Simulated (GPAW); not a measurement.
**Energy-loss spectra of NaCl at finite momentum**

What would EELS show for NaCl at finite q?

Main program and level: GPAW 26.7.0; DFT, RPBE, plane-wave PAW (GPAW data sets), scalar-relativistic, RPA, finite momentum transfer.

**1. Starting point**

The structure is cubic, space group Pm-3m (No. 221). Conventional cell: a = 2.860 Å, b = 2.860 Å, c = 2.860 Å, α = 90.00°, β = 90.00°, γ = 90.00°. Cl has 8 Na at 2.48 Å nearest. Nearest to Na lie 8 Cl at 2.48 Å. Farther neighbours and most contacts between anions are not listed.

Coordinates:

```
Cl Na
1.0
     2.86000    0.00000    0.00000
     0.00000    2.86000    0.00000
     0.00000    0.00000    2.86000
Cl Na
1 1
Cartesian
  1.4300 1.4300 1.4300
  0.0000 0.0000 0.0000
```

**2. Ground state**

The self-consistent density comes first; it also tells whether there is a gap, which decides the occupations and the need for a Drude term.

This step: DFT, RPBE, plane-wave PAW (GPAW data sets), scalar-relativistic, ground state (GPAW 26.7.0).

The input, gs.py:

```python
from ase import Atoms
from ase.dft.bandgap import bandgap
from gpaw import GPAW, PW, FermiDirac

atoms = Atoms(['Cl', 'Na'],
              cell=[[2.860000000000, 0.000000000000, 0.000000000000],
                    [0.000000000000, 2.860000000000, 0.000000000000],
                    [0.000000000000, 0.000000000000, 2.860000000000]],
              scaled_positions=[[0.500000000000, 0.500000000000, 0.500000000000],
                                [0.000000000000, 0.000000000000, 0.000000000000]],
              pbc=[True, True, True])
atoms.calc = GPAW(mode=PW(400), xc='RPBE', kpts={'size': (8, 8, 8), 'gamma': True},
                  occupations=FermiDirac(0.05), maxiter=150, txt='gs.txt')
print('energy (eV)', atoms.get_potential_energy())
print('Fermi level (eV)', atoms.calc.get_fermi_level())
print('valence electrons', atoms.calc.get_number_of_electrons())
print('gap (eV)', bandgap(atoms.calc, output=None)[0])
print('direct gap (eV)', bandgap(atoms.calc, direct=True, output=None)[0])
atoms.calc.write('gs.gpw')
```

Command:

```sh
> OMP_NUM_THREADS=1 python gs.py
```

Numbers of over 12 decimals in the logs are rounded to 6 here.

Log:

```text
__  _  _
 | _ |_)|_||  |
 |__||  | ||/\| - 26.7.0

Versions:
  Python: 3.12.14
  ASE:    3.29.0
  Numpy:  2.5.5
  Scipy:  1.18.1
  Libxc:  7.0.0

Input parameters:
  mode=PW(ecut=400.0),
  kpts=MonkhorstPack(size=(8, 8, 8), gamma=True),
  maxiter=150,
  occupations=Occupations(name='fermi-dirac', width=0.05, fixmagmom=False),
  xc=XC(name='RPBE')

Diagonalizing LCAO Hamiltonian
Converting LCAO to pw mode
   .------.
[...]
|          1 |       -15.280 |     2.000 |
|          2 |       -15.280 |     2.000 |
[...]
|          9 |        30.566 |     0.000 |
|         10 |        30.566 |     0.000 |

Gap: 4.617 eV
Transition (v -> c):
  (s=0, k=30, n=6, [0.50, 0.50, 0.00]) -> (s=0, k=30, n=7, [0.50, 0.50, 0.00])
No difference between direct/indirect transitions

--- standard output ---
energy (eV) -3.437485
Fermi level (eV) 10.478428
valence electrons 14.0
gap (eV) 4.616885
direct gap (eV) 4.616885
[key lines of the parts left out:]
Converged in 8 steps
Free energy:      -3.437485
dipole moment: (-2.638127, -2.638127, -2.638127)  # |e|*Ang
```

The job ended after 3.3 s (1 thread of Intel Xeon Platinum 8488C (Sapphire Rapids), shared host; peak memory 0.13 GiB).

Read-outs, printed or worked out from the files:

| Quantity | Value |
| --- | --- |
| energy | -3.437 eV |
| Fermi energy | 10.48 eV |
| gap on the k-mesh | 4.617 eV |
| direct gap on the mesh | 4.617 eV |
| electrons | 14 |

There is a gap, 4.62 eV on this mesh (points off the mesh can give less).

**3. Bands for the response**

At the fixed density, many empty bands are solved on the mesh of the response, since the spectrum sums over them.

This step: DFT, RPBE, plane-wave PAW (GPAW data sets), scalar-relativistic, bands at fixed density (GPAW 26.7.0).

The input, nscf.py:

```python
from ase.dft.bandgap import bandgap
from gpaw import GPAW, FermiDirac

calc = GPAW('gs.gpw').fixed_density(kpts={'size': (12, 12, 12), 'gamma': True}, nbands=28, convergence={'bands': 22},
                                    occupations=FermiDirac(0.001), txt='nscf.txt')
print('gap (eV)', bandgap(calc, output=None)[0])
print('direct gap (eV)', bandgap(calc, direct=True, output=None)[0])
print('top band over the Fermi level (eV)', min(calc.get_eigenvalues(kpt=k)[21] for k in range(len(calc.get_ibz_k_points()))) - calc.get_fermi_level())
calc.write('full.gpw', mode='all')
```

Command:

```sh
> OMP_NUM_THREADS=1 python nscf.py
```

Log:

```text
Diagonalizing LCAO Hamiltonian
Converting LCAO to pw mode
convergence criteria:
- Maximum integral of absolute [eigenst]ate change: 4e-08 eV^2 / valence electron
maximum number of iterations: 150

SCF iterations
|iter     |      energy | eigst |  dens |
|iter:   1||             | +3.05 |       |
|iter:   2||             | +1.02 |       |
|iter:   3||             | -1.21 |       |
|iter:   4||             | -3.02 |       |
|iter:   5||             | -4.84 |       |
|iter:   6||             | -6.52 |       |
|iter:   7||             | -7.65c|       |
SCF steps: 7
  __  _  _
 | _ |_)|_||  |
 |__||  | ||/\| - 26.7.0

Versions:
  Python: 3.12.14
  ASE:    3.29.0
  Numpy:  2.5.5
  Scipy:  1.18.1
  Libxc:  7.0.0

Input parameters:
  mode=PW(ecut=400.0),
  convergence={'bands': 22},
  gpts=array([14, 14, 14]),
  kpts=MonkhorstPack(size=(12, 12, 12), gamma=True),
  maxiter=150,
  nbands=28,
  occupations=Occupations(name='fermi-dirac', width=0.001, fixmagmom=False),
  parallel={},
  xc=XC(name='RPBE')

--- standard output ---
gap (eV) 4.616885
direct gap (eV) 4.616885
top band over the Fermi level (eV) 29.313685
```

Run time: 10 s. Hardware: 1 thread; peak memory 0.15 GiB.

**4. Loss at finite momentum**

The inverse dielectric function at finite momentum is what electrons and inelastic X-rays measure.

This step: DFT, RPBE, plane-wave PAW (GPAW data sets), scalar-relativistic, RPA, finite momentum transfer (GPAW 26.7.0).

The input, eels.py:

```python
import numpy as np
from gpaw.response.df import DielectricFunction

df = DielectricFunction('full.gpw', frequencies={'type': 'nonlinear', 'domega0': 0.03, 'omega2': 8},
                        ecut=80,
                        eta=0.1,
                        nbands=22,
                        txt='df.txt')
for i, q_c in enumerate([[0.0833333333, 0.0833333333, 0.0000000000], [0.2500000000, 0.2500000000, 0.0000000000], [0.5000000000, 0.5000000000, 0.0000000000]]):
    df.get_eels_spectrum(xc='RPA', q_c=np.array(q_c), filename=f'eels_{i}.csv')
```

Command:

```sh
> OMP_NUM_THREADS=1 python eels.py
```

Log:

```text
Using integrator: PointIntegrator
NonLinearFrequencyDescriptor(from 0.000 to 61.014 eV, 490 points)
Nonperiodic BCs:  [False False False]
Using integrator: PointIntegrator
NonLinearFrequencyDescriptor(from 0.000 to 61.014 eV, 490 points)
Nonperiodic BCs:  [False False False]

Calculating chi0 body with:
    Ground state adapter containing:
    Number of spins: 1
    Number of kpoints: 1728
    Number of irreducible kpoints: 84
    Number of completely occupied states: 7
    Number of partially occupied states: 7

    Linear response parametrization:
    q_c: [0.0833333333, 0.0833333333, 0.0]
    Number of frequency points: 490
    Planewave cutoff: 80.0
    Number of bands: 22
    Number of planewaves: 33
    Broadening (eta): 0.1

Integrating chi0 body.

Symmetries of q_c:
    Direct symmetries (Uq -> q): 4
    Indirect symmetries (TUq -> q): 0
In total 4 allowed symmetries.

546 groups of equivalent kpoints. 68.402778% reduction.

Integral kind: spectral function
```

Run time: 11 s. Hardware: 1 thread; peak memory 0.23 GiB.

This step gave:

| Quantity | Value |
| --- | --- |
| centre of weight of the strongest loss peak in the window | 24.22 eV |

The loss function −Im 1/ε(q,E) has structure finer than the step of the table below, so its rows give means over 1 eV, whole bins alone (the curve runs from 0 to 29.3 eV). Peaks (eV: height): q = 0.26 Å⁻¹ 17.4: 0.725, 24.0: 2.37, 29.1: 1.23; q = 0.78 Å⁻¹ 16.9: 0.634, 23.6: 1.36, 29.1: 1.21; q = 1.55 Å⁻¹ 20.6: 0.749, 21.6: 0.721, 25.9: 0.738, 27.5: 0.864, 28.5: 0.788.

The momentum lies along (0.71, 0.71, 0.00); shown as far as the bands summed reach, 29 eV. Loss function −Im 1/ε(q,E) against energy loss; means over each step:

```tsv
energy loss (eV)	q = 0.26 Å⁻¹	q = 0.78 Å⁻¹	q = 1.55 Å⁻¹
1	2.9e-4	2.5e-4	1.7e-4
2	6.0e-4	5.1e-4	3.4e-4
3	9.4e-4	7.9e-4	5.4e-4
4	0.00133	0.00112	7.8e-4
5	0.00181	0.00153	0.00119
6	0.00248	0.00212	0.00407
7	0.00357	0.00460	0.0135
8	0.00776	0.0200	0.0190
9	0.0417	0.0292	0.0233
10	0.0823	0.0352	0.0346
11	0.140	0.0801	0.0520
12	0.217	0.131	0.0762
13	0.277	0.194	0.111
14	0.325	0.289	0.156
15	0.487	0.365	0.226
16	0.562	0.470	0.216
17	0.639	0.566	0.202
18	0.641	0.529	0.284
19	0.386	0.474	0.390
20	0.320	0.801	0.585
21	0.520	0.932	0.608
22	1.11	1.03	0.582
23	1.91	1.18	0.526
24	2.30	1.23	0.599
25	1.90	1.09	0.598
26	1.52	1.08	0.672
27	1.12	0.966	0.710
28	1.03	0.984	0.725
```

**5. Results**

```json
{
  "centre of weight of the strongest loss peak in the window (loss at finite momentum, q = 0.26 per Å)": "24.2 eV"
}
```

**Reading.** At q = 0.26 Å⁻¹ the loss function has distinct maxima near 17.3 eV, 24.1 eV, 25.3 eV and 29.0 eV. Heights and fine structure depend on the k-mesh and the broadening typed. The window ends at 29 eV, and stronger loss can lie above it. Excitons are missing, and the RPBE gap sets the onset of loss too low as a rule.

[Machine, clock and banner lines and Python warnings are left out of the logs.]

[Logs are printed without paths, hosts, clocks, repeated set-up lines and the standing remarks that a program may print on its own settings, such as how far it seeks lower states.]

[Hosts, paths, dates, database ids (printed as entryN), source tags and the programs' standing remarks are cut or masked in the printed files.]
